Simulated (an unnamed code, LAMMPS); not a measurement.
# Electronic structure of glassy 85GeO2-15Li2O (mol %) (78 atoms)

Wanted: forces, charges and levels of glassy 85GeO2-15Li2O (mol %) (78 atoms).

Calculated with the unnamed code; Kohn-Sham DFT, PBE, PAW (set soft_2), plane waves.

**1. The starting structure**

The cell holds 78 atoms: 22 Ge, 8 Li and 48 O. Its edges and angles: a = 10.336 Å, b = 10.336 Å, c = 10.336 Å, α = 90.0°, β = 90.0°, γ = 90.0°. 78 atoms (22 Ge, 8 Li, 48 O) placed at random at 3.6 g/cm³, melted at 4000 K for 10 ps at fixed volume with the Morse and Coulomb pair potential with partial charges (Pedone, Malavasi, Menziani, Cormack and Segre, J. Phys. Chem. B 110, 11780 (2006)). Quenched from 4000 K to 300 K at 100 K/ps and fixed volume, held 10 ps at zero pressure.

Limits known from the start: The quench rate of 100 K/ps is orders of magnitude faster than experiment, which tends to freeze in extra defects. The network of bonds at the start is that of the classical potential that made the cell, and needn't be the one that DFT or experiment would give. Sampling is at Γ alone, for a cell whose shortest periodic width is 10 Å.

**2. The classical run that made the cell**

A classical potential supplies the starting structure, since it reaches far longer times than DFT.

This step: classical MD, Morse and Coulomb pair potential with partial charges (Pedone, Malavasi, Menziani, Cormack and Segre, J. Phys. Chem. B 110, 11780 (2006)) (LAMMPS 22 Jul 2025 - Update 4).

Contents of in.lmp:

```
# melt-quench of Ge22Li8O48
units metal
atom_style charge
boundary p p p
region box block 0 10.3772 0 10.3772 0 10.3772
create_box 3 box
mass 1 72.6300   # Ge
mass 2 6.9400   # Li
mass 3 15.9990   # O
create_atoms 1 random 22 619084 NULL overlap 1.5 maxtry 2000
create_atoms 2 random 8 619091 NULL overlap 1.5 maxtry 2000
create_atoms 3 random 48 619098 NULL overlap 1.5 maxtry 2000
pair_style hybrid/overlay pedone 5.5 coul/long 8.0
pair_coeff * * coul/long
pair_coeff 1 3 pedone 0.158118 2.294230 2.261313 5   # Ge-O
pair_coeff 2 3 pedone 0.001114 3.429506 2.681360 1   # Li-O
pair_coeff 3 3 pedone 0.042395 1.379316 3.618701 22   # O-O
set type 1 charge 2.4
set type 2 charge 0.6
set type 3 charge -1.2
kspace_style pppm 1.0e-4
neigh_modify delay 0 every 1 check yes
thermo_style custom step time temp pe press density
thermo_modify norm yes
timestep 0.002
thermo 100
min_style cg
minimize 1e-4 1e-4 200 2000
reset_timestep 0
velocity all create 4000 619085 mom yes dist gaussian
fix lim all nve/limit 0.05
fix lan all langevin 4000 4000 0.2 619086 zero yes
thermo 500
run 1000 post no
# [... 7 lines left out ...]
fix md all nvt temp 4000 300 0.2
run 18500 post no
unfix md
thermo 1666
fix md all npt temp 300 300 0.2 iso 0 0 2
run 5000 post no
unfix md
write_dump all custom glass.dump id type xs ys zs modify sort id
```

Command:

```console
$ lmp -in in.lmp -log none -nocite
```

Numbers of over 12 decimals in the logs are rounded to 6 here.

The log of the run:

```text
LAMMPS (22 Jul 2025 - Update 4)
Created orthogonal box = (0 0 0) to (10.3772 10.3772 10.3772)
Created 22 atoms
Created 8 atoms
Created 48 atoms
PPPM initialization ...
  G vector (1/distance) = 0.38690341
  grid = 12 12 12
  estimated relative force accuracy = 4.6469425e-05
   Step          Time           Temp          PotEng         Press         Density
         0   0              0             -1.3377061      557977.8       3.5980139
        71   0.142          0             -14.515052     -27678.735      3.5980139
Minimization stats:
  Stopping criterion = energy tolerance
[... 17 lines left out ...]
[... 1 line left out ...]
   Step          Time           Temp          PotEng         Press         Density
[... 12 lines left out ...]
   Step          Time           Temp          PotEng         Press         Density
[... 1 line left out ...]
     24990   49.98          278.08695     -14.600556      1283.865       3.6103092
     26656   53.312         259.00026     -14.598353     -2666.6436      3.6173168
     28322   56.644         278.9327      -14.603671      14699.544      3.6226228
     29500   59             308.14414     -14.61046       16301.746      3.6414754
```

**3. Plane-wave single point**

The electrons are solved once, with the atoms held.

Contents of input.yaml:

```yaml
crystal:
  lattice:
    - [10.33575, 0.0, 0.0]
    - [0.0, 10.33575, 0.0]
    - [0.0, 0.0, 10.33575]
  atoms:
    - { symbol: Ge, position: [0.70022, 0.31351, 0.93634] }
    - { symbol: Ge, position: [0.90353, 0.42634, 0.36374] }
    - { symbol: Ge, position: [0.94295, 0.6693, 0.15823] }
    - { symbol: Ge, position: [0.3554, 0.99261, 0.88662] }
    - { symbol: Ge, position: [0.85461, 0.07057, 0.4968] }
    - { symbol: Ge, position: [0.68267, 0.76603, 0.72791] }
    - { symbol: Ge, position: [0.17741, 0.45056, 0.85134] }
    - { symbol: Ge, position: [0.01561, 0.9914, 0.7551] }
    - { symbol: Ge, position: [0.77271, 0.9128, 0.23423] }
    - { symbol: Ge, position: [0.99751, 0.67694, 0.70973] }
    - { symbol: Ge, position: [0.99271, 0.21635, 0.99442] }
    - { symbol: Ge, position: [0.53904, 0.68907, 0.18036] }
    - { symbol: Ge, position: [0.22059, 0.6105, 0.4793] }
    - { symbol: Ge, position: [0.35733, 0.92626, 0.30531] }
    - { symbol: Ge, position: [0.25607, 0.20489, 0.69875] }
    - { symbol: Ge, position: [0.49072, 0.56445, 0.89541] }
    - { symbol: Ge, position: [0.76288, 0.36327, 0.62494] }
    - { symbol: Ge, position: [0.34416, 0.29619, 0.4263] }
    - { symbol: Ge, position: [0.424, 0.83712, 0.60552] }
    - { symbol: Ge, position: [0.09345, 0.1462, 0.295] }
    - { symbol: Ge, position: [0.60723, 0.37932, 0.24797] }
    - { symbol: Ge, position: [0.66916, 0.00458, 0.94671] }
    - { symbol: Li, position: [0.10058, 0.92039, 0.10441] }
    - { symbol: Li, position: [0.16053, 0.75599, 0.92244] }
    - { symbol: Li, position: [0.24818, 0.69241, 0.17325] }
    - { symbol: Li, position: [0.06512, 0.84115, 0.34142] }
    - { symbol: Li, position: [0.58198, 0.10154, 0.3859] }
    - { symbol: Li, position: [0.87619, 0.50035, 0.90572] }
    - { symbol: Li, position: [0.50874, 0.14378, 0.1117] }
    - { symbol: Li, position: [0.4747, 0.53811, 0.61262] }
    - { symbol: O, position: [0.55579, 0.66568, 0.77792] }
    - { symbol: O, position: [0.79172, 0.20733, 0.56664] }
    - { symbol: O, position: [0.06109, 0.56492, 0.81845] }
    - { symbol: O, position: [0.91151, 0.82537, 0.22857] }
    - { symbol: O, position: [0.33366, 0.14982, 0.83562] }
    - { symbol: O, position: [0.24053, 0.21179, 0.34064] }
    - { symbol: O, position: [0.54495, 0.53592, 0.24091] }
    - { symbol: O, position: [0.3968, 0.90393, 0.74826] }
    - { symbol: O, position: [0.74352, 0.99302, 0.09372] }
    - { symbol: O, position: [0.61917, 0.30274, 0.10573] }
    - { symbol: O, position: [0.00152, 0.3031, 0.33302] }
    - { symbol: O, position: [0.20207, 0.97905, 0.25767] }
    - { symbol: O, position: [0.08886, 0.63419, 0.58062] }
    - { symbol: O, position: [0.19494, 0.35579, 0.71406] }
    - { symbol: O, position: [0.66301, 0.78639, 0.21967] }
    - { symbol: O, position: [0.99522, 0.06563, 0.4039] }
    - { symbol: O, position: [0.70927, 0.88648, 0.8387] }
    - { symbol: O, position: [0.90116, 0.98249, 0.63408] }
    - { symbol: O, position: [0.35212, 0.68912, 0.57107] }
    - { symbol: O, position: [0.08721, 0.68713, 0.07749] }
    - { symbol: O, position: [0.48391, 0.02047, 0.26181] }
    - { symbol: O, position: [0.23268, 0.92216, 0.96581] }
    - { symbol: O, position: [0.93245, 0.56477, 0.28403] }
    - { symbol: O, position: [0.03417, 0.14481, 0.1382] }
    - { symbol: O, position: [0.58632, 0.43099, 0.90391] }
    - { symbol: O, position: [0.40945, 0.78399, 0.23741] }
    - { symbol: O, position: [0.59391, 0.82189, 0.59826] }
    - { symbol: O, position: [0.98805, 0.08571, 0.88443] }
    - { symbol: O, position: [0.75341, 0.00602, 0.37969] }
    - { symbol: O, position: [0.0545, 0.82824, 0.76393] }
    - { symbol: O, position: [0.49628, 0.00085, 0.97307] }
    - { symbol: O, position: [0.68798, 0.15621, 0.88725] }
    - { symbol: O, position: [0.33044, 0.51551, 0.86901] }
    - { symbol: O, position: [0.61247, 0.41517, 0.59164] }
    - { symbol: O, position: [0.14454, 0.08095, 0.68529] }
    - { symbol: O, position: [0.85906, 0.31092, 0.01218] }
    - { symbol: O, position: [0.49729, 0.66477, 0.01929] }
    - { symbol: O, position: [0.27856, 0.4556, 0.44965] }
    - { symbol: O, position: [0.74978, 0.37866, 0.31542] }
    - { symbol: O, position: [0.1138, 0.33174, 0.94572] }
    - { symbol: O, position: [0.48376, 0.3098, 0.34076] }
    - { symbol: O, position: [0.8774, 0.4427, 0.52887] }
    - { symbol: O, position: [0.79578, 0.37038, 0.79048] }
    - { symbol: O, position: [0.82732, 0.62381, 0.04886] }
    - { symbol: O, position: [0.1807, 0.69801, 0.3453] }
    - { symbol: O, position: [0.82955, 0.6959, 0.69662] }
    - { symbol: O, position: [0.37053, 0.91824, 0.46982] }
    - { symbol: O, position: [0.35638, 0.22094, 0.56832] }
kpoints:
  mp_grid: { grid: [1, 1, 1] }
hamiltonian:
  xc: pbe
scf:
  occupations: { method: fixed }
output:
  forces: true
  stress: true
  populations: true
  dos:
    method: { smearing: { sigma: 0.1 } }
    de: 0.1
    projected: { site_lists: { Ge: [Ge], Li: [Li], O: [O] } }
  eigenvalues: true
  write_density: true
  write_potential: true
  volumetric_format: npy
```

Command:

```console
$ dft run input.yaml --threads 8 --pin off --max-ram 15872MiB --backend cpu --events-out ev --progress --plain --runs-dir out
```

The log of the run:

```text
Engine: dft, aarch64-unknown-linux-gnu
Pseudopotentials: kind: paw
Pseudopotential: Ge, paw, valence charge 14, recommended cutoff 420 eV (normal), Ge.paw
Pseudopotential: Li, paw, valence charge 3, recommended cutoff 420 eV (normal), Li.paw
Pseudopotential: O, paw, valence charge 6, recommended cutoff 420 eV (normal), O.paw
Functional definition: PBE
  parameter kappa = 0.804
  parameter beta = 0.066725
  exchange = pbe_x(kappa = kappa, mu = beta*pi^2/3)
  correlation = pbe_c(beta = beta)
Crystal: 78 atoms, lattice volume = 1104.145 Å³
Basis set: ecut = 420 eV, 21631 PW (Γ), exchange–correlation on 144×144×144 points (8 copies of the dense FFT grid, shifted against one another)
Bands: 388, of which v1, the nominal top of the filled ones, is band 310 counted from 1 (309 counted from 0)
Symmetry: 1 space group operations
Space group: P1 (ITA 1), of the structure as read, at distance tolerance 1.0e-4 Å
k-points: 1
Non-local potential: Ge, projectors of the file, l = 0: 2, l = 1: 2, l = 2: 3, l = 3: 1
Non-local potential: Li, projectors of the file, l = 0: 3, l = 1: 2, l = 2: 1
Non-local potential: O, projectors of the file, l = 0: 2, l = 1: 2, l = 2: 1
PAW form: soft (Blöchl's): semilocal exchange-correlation on the pseudo side does not see the compensation charge
PAW one-centre angular grid: Ge, 590 points (default); XC on 64 Gauss nodes
PAW one-centre angular grid: Li, 110 points (default); XC on 64 Gauss nodes
PAW one-centre angular grid: O, 110 points (default); XC on 64 Gauss nodes
Initial density: superposition of atomic densities (neutral atoms: chi_scale 0, normalization atom), corrected by the library's trained network
Initial wavefunctions: pseudopotential atomic-orbital guess
Functional: x = pbe(κ = 0.804, μ = 0.219515), c = pbe(β = 0.066725)
SCF iter   1: F=—  HF=-123360.847176 eV  |F-HF|=—  |Δ(HF+E_count)|=         —  Δρ=3.10e-3  dr2=1.56e-1  ethr=1.77e-3  ⟨swp⟩=5.0  Hψ=1384  notcnv=0  defer=76
preconditioner: auto → Resta (q_TF=auto, 2.478 Å⁻¹)  ε∞=2.7  [insulator: Δε(μ)=1.141 eV  Ē_g=20.911 eV  n_scr=256 (ndim 8)  ℏωp=27.5 eV  f_vac=0.232  ε∞_Penn≈2.7]
SCF iter   2: F=—  HF=-123360.822011 eV  |F-HF|=—  |Δ(HF+E_count)|=   2.52e-2  Δρ=1.78e-3  dr2=3.46e-2  ethr=2.52e-5  ⟨swp⟩=2.0  Hψ=595  notcnv=0  defer=76
SCF iter   3: F=—  HF=-123360.817994 eV  |F-HF|=—  |Δ(HF+E_count)|=   4.02e-3  Δρ=7.47e-4  dr2=1.11e-2  ethr=5.58e-6  ⟨swp⟩=3.0  Hψ=468  notcnv=0  defer=76
SCF iter   4: F=—  HF=-123360.816394 eV  |F-HF|=—  |Δ(HF+E_count)|=   1.60e-3  Δρ=3.34e-4  dr2=1.30e-3  ethr=1.78e-6  ⟨swp⟩=3.0  Hψ=515  notcnv=0  defer=76
SCF iter   5: F=—  HF=-123360.816350 eV  |F-HF|=—  |Δ(HF+E_count)|=   4.38e-5  Δρ=1.64e-4  dr2=2.91e-4  ethr=2.09e-7  ⟨swp⟩=2.0  Hψ=512  notcnv=0  defer=76
SCF iter   6: F=—  HF=-123360.816373 eV  |F-HF|=—  |Δ(HF+E_count)|=   2.23e-5  Δρ=4.85e-5  dr2=2.59e-5  ethr=4.70e-8  ⟨swp⟩=2.0  Hψ=470  notcnv=0  defer=73
SCF iter   7: F=—  HF=-123360.817451 eV  |F-HF|=—  |Δ(HF+E_count)|=   1.08e-3  Δρ=2.30e-5  dr2=5.24e-6  ethr=4.17e-9  ⟨swp⟩=2.0  Hψ=697  notcnv=0  defer=73
SCF iter   8: F=—  HF=-123360.817454 eV  |F-HF|=—  |Δ(HF+E_count)|=   3.00e-6  Δρ=8.70e-6  dr2=8.38e-7  ethr=8.45e-10  ⟨swp⟩=2.0  Hψ=470  notcnv=0  defer=73
SCF iter   9: F=—  HF=-123360.817455 eV  |F-HF|=—  |Δ(HF+E_count)|=   3.11e-7  Δρ=3.26e-6  dr2=1.20e-7  ethr=1.35e-10  ⟨swp⟩=2.0  Hψ=606  notcnv=0  defer=73
SCF iter  10: F=-123360.817455 eV  HF=-123360.817455 eV  |F-HF|=8.06e-9  |Δ(HF+E_count)|=   9.51e-8  Δρ=1.48e-6  dr2=2.66e-8  ethr=1.61e-11  ⟨swp⟩=16.0  Hψ=2792  notcnv=0
SCF 1 converged in 10 iterations: F = -123360.817455 eV  dr2 = 2.66e-8
  greatest PAW one-centre occupation: 1.000 electrons in one spin orbital (limit 2), on the Li atom at site 24 (counted from 0), in its partial waves of l = 0
WARN: The input density's exchange-correlation potential varies sharply where the density is thin. Do not read a vacuum level from v_tot or v_xc, or from such a field of the output density. On a cell that repeats whose density bears no net charge and no dipole along the vacuum's axis use v_es (v_loc + v_h of the components); [...]
SCF converged after 10 iterations
Free energy (F): -123360.817455 eV
Harris-Foulkes:  -123360.817455 eV  (|F-HF|=8.06e-9)
Internal energy: -123360.817455 eV  (E = F + TS)
E sigma→0 (E₀):  -123360.817455 eV
Fermi energy:    4.704542 eV
--- Per-component energies (eV) ---
  E_band       = -6391.607543
  E_kinetic    = 11102.725392
  E_local      = -91980.469648  (includes V_loc(G=0)·N_el)
  E_nonlocal   = 11447.054793
  E_hartree    = 39020.259377
  E_xc         = -5259.543683
  E_vxc        = -6018.059501  (∫ρ·V_xc dr)
  E_paw        = -52377.661671  (= ΣΔE_a)
  E_vpaw       = -8983.507834  (= ΣTr[D̂ρ^β])
  E_aug_tail   = 0.128270  (compensation charges beyond the density's cutoff)
  E_ewald      = -35313.310287
  E_smearing   = -0.000000  (= −TS)
  E_closure    = -0.000000  (closes the sum)
  Σ components = -123360.817455   (vs F -123360.817455, Δ=0.00e0)
--- Forces (eV/Å), atoms counted from 1 ---
  atom   1  Ge     1.11990782     0.85396356     0.71147119
  atom   2  Ge    -0.96166345    -0.51689064     0.72160160
  atom   3  Ge    -1.23568290    -1.37745312    -3.00480915
  atom   4  Ge    -0.68651192    -0.67060366    -0.71360724
  atom   5  Ge     1.67618055     1.52423066     1.15909079
  atom   6  Ge    -0.72887294    -0.05129849     0.47348496
  atom   7  Ge     0.33611808    -1.20792667    -0.84540161
  atom   8  Ge     1.62301037     1.09463093    -2.08379528
  atom   9  Ge    -2.24296836    -0.97108052     0.85653413
  atom  10  Ge    -0.44448614     0.69771114    -0.90416860
  atom  11  Ge     0.87871624     0.87216015    -0.89220340
  atom  12  Ge    -0.34112437     0.44102620     0.15253054
  atom  13  Ge     0.93942723     1.20306709    -0.82237720
  atom  14  Ge     0.15480524     1.61341843    -0.69932896
[...]
atom  77  O     -0.28948214     1.01184559     1.98894243
  atom  78  O      1.76256786    -1.54552682     1.42654328
  max |Σ_I F_I| component: 1.31e-5 eV/Å
--- Stress (GPa, compression-positive) ---
        6.703049       0.831168       0.914319
        0.831168       7.424982      -0.462874
        0.914319      -0.462874      10.225485
  P = ⅓ Tr σ = 8.1178 GPa (81.178 kbar)
--- Band table (eV) ---
  k-point 0: bands = ["-40.2292", "-40.1465", "-39.9805", "-39.9367", [... 372 levels ...], "13.3335", "13.4046", "13.4294", "13.5529", "13.5813", "13.6482", "13.6818", "13.7378", "13.7479", "13.8249", "13.8779", "13.9180"]
--- Löwdin populations: 78 sites ---
  site symbol       q [e]
     0     Ge     12.4136
     1     Ge     12.3642
     2     Ge     12.4959
[...]
77      O      6.7487
  spilling = 0.005490 (of n_electrons = 620.000000)
```

The job ended after 9.1 s (8 threads of Arm Neoverse V2, shared host; peak memory 1.5 GiB).

The column dr2 measures how far the density is from self-consistency, as an energy; F and HF (Harris–Foulkes) agree once it is small.

The program notes that the exchange-correlation potential is rough where the density is thin.

The run gave:

| Quantity | Value |
| --- | --- |
| free energy | -123360.8175 eV |
| free energy per atom | -1581.5489 eV/atom |
| SCF cycles | 10 |
| pressure | 8.118 GPa |
| r.m.s. force component | 1.149 eV/Å |
| longest force | 3.837 eV/Å |
| Fermi energy | 4.705 eV |
| gap (highest filled to lowest empty level) | 0.8367 eV |
| spilling of the projection | 0.00549 |

Length of the force by element:

| element | coordination | atoms | mean length of the force (eV/Å) | spread | least | most |
| --- | --- | --- | --- | --- | --- | --- |
| Ge | all | 22 | 1.98 | 0.796 | 0.578 | 3.84 |
| Li | all | 8 | 0.659 | 0.184 | 0.353 | 0.862 |
| O | all | 48 | 1.94 | 0.698 | 0.477 | 3.52 |

Löwdin charges by element (they lack the spilled electrons, 0.044 e an atom on average):

| element | coordination | atoms | mean charge (e) | spread | least | most |
| --- | --- | --- | --- | --- | --- | --- |
| Ge | all | 22 | 1.61 | 0.0391 | 1.50 | 1.66 |
| Li | all | 8 | 0.802 | 0.0117 | 0.784 | 0.824 |
| O | all | 48 | -0.802 | 0.0657 | -1.00 | -0.729 |

Density of states as counts of states in windows of 1 eV (from the Fermi level), total and the larger projections:

| from (eV) | to (eV) | total | O p | Ge p | Ge s |
| --- | --- | --- | --- | --- | --- |
| -14 | -13 | 0.0 | 0.0 | 0.0 | 0.0 |
| -13 | -12 | 0.2 | 0.1 | 0.0 | 0.1 |
| -12 | -11 | 5.8 | 3.3 | 0.2 | 1.9 |
| -11 | -10 | 9.0 | 5.3 | 0.5 | 2.5 |
| -10 | -9 | 9.3 | 5.6 | 0.8 | 2.1 |
| -9 | -8 | 12.4 | 7.9 | 1.5 | 2.0 |
| -8 | -7 | 16.3 | 11.8 | 3.4 | 0.7 |
| -7 | -6 | 23.8 | 17.7 | 5.5 | 0.2 |
| -6 | -5 | 14.3 | 11.2 | 1.9 | 0.3 |
| -5 | -4 | 41.4 | 34.9 | 3.5 | 0.4 |
| -4 | -3 | 57.0 | 52.3 | 2.2 | 0.2 |
| -3 | -2 | 59.1 | 56.5 | 1.1 | 0.1 |
| -2 | -1 | 27.9 | 26.6 | 0.5 | 0.1 |
| -1 | 0 | 10.4 | 9.9 | 0.3 | 0.0 |
| 0 | 1 | 3.1 | 1.2 | 0.1 | 0.9 |
| 1 | 2 | 0.0 | 0.0 | 0.0 | 0.0 |
| 2 | 3 | 7.6 | 1.5 | 1.1 | 3.2 |
| 3 | 4 | 8.7 | 1.7 | 1.6 | 3.2 |
| 4 | 5 | 11.8 | 2.2 | 2.9 | 3.5 |

With fixed occupations the program's Fermi level is the highest filled level.

Between -26 and -14 eV lie 305 more states.

The stored curve holds about 593 of the 620 electrons; the rest, give or take the few that broadening carries across the Fermi level, lie in deeper levels below its range.

The levels nearest the highest filled one (over half full), pooled over k-points and spins:

| level less the highest filled one (eV) | occupation |
| --- | --- |
| -0.995 | 2 |
| -0.681 | 2 |
| -0.270 | 2 |
| -0.201 | 2 |
| -0.0624 | 2 |
| 0 | 2 |
| 0.837 | 0 |
| 2.24 | 0 |
| 2.59 | 0 |
| 2.81 | 0 |
| 2.96 | 0 |
| 3.47 | 0 |

Valence density in the ac plane at fractional y = 0.677, with atoms of Ge and Li and O within 0.2 Å of it. It is the smooth field of the valence electrons, not physical close to the nuclei.

Ten steps, logarithmic in the rise over the least value, from '0' (0 e/Å³) to '9' (33 e/Å³), each cell a mean:
```
00000000000013442000000111000
00000000000001111000000000000
00000000000000111000000000000
00000000000000133210000000000
11100000000001356521000010001
53100000000001356531111232124
96200000000000134321113564348
85210000001000011111113564337
33331000123210000000001332112
23443101256521000000000010000
13442111356531000000000000000
01221222234310000000000000000
00011232111000000000000000000
00012322100000000000000000000
00024542100000000000000000000
00125653100000000000000000000
00024542000000000000000000000
00001211000011111100000000111
10000023100011376311000001343
31110046400012599510000012697
33432134200001366310000112697
34653100000012332100001233343
24653100000024553100002343211
12331000000025663100001332100
```
Columns run along a (10.3 Å), rows up along c (10.3 Å). Atoms in or near the plane, at fractional coordinates: Ge at (0.94, 0.16), Ge at (0.00, 0.71), Ge at (0.54, 0.18), Li at (0.25, 0.17), O at (0.56, 0.78), O at (0.35, 0.57), O at (0.09, 0.08), O at (0.50, 0.02), O at (0.83, 0.70).

(Part 1 of 2 ends here.)

[Logs are printed without paths, hosts, clocks, repeated set-up lines and the standing remarks that a program may print on its own settings, such as how far it seeks lower states.]

[Hosts, paths, dates, database ids (printed as entryN), source tags and the programs' standing remarks are cut or masked in the printed files.]
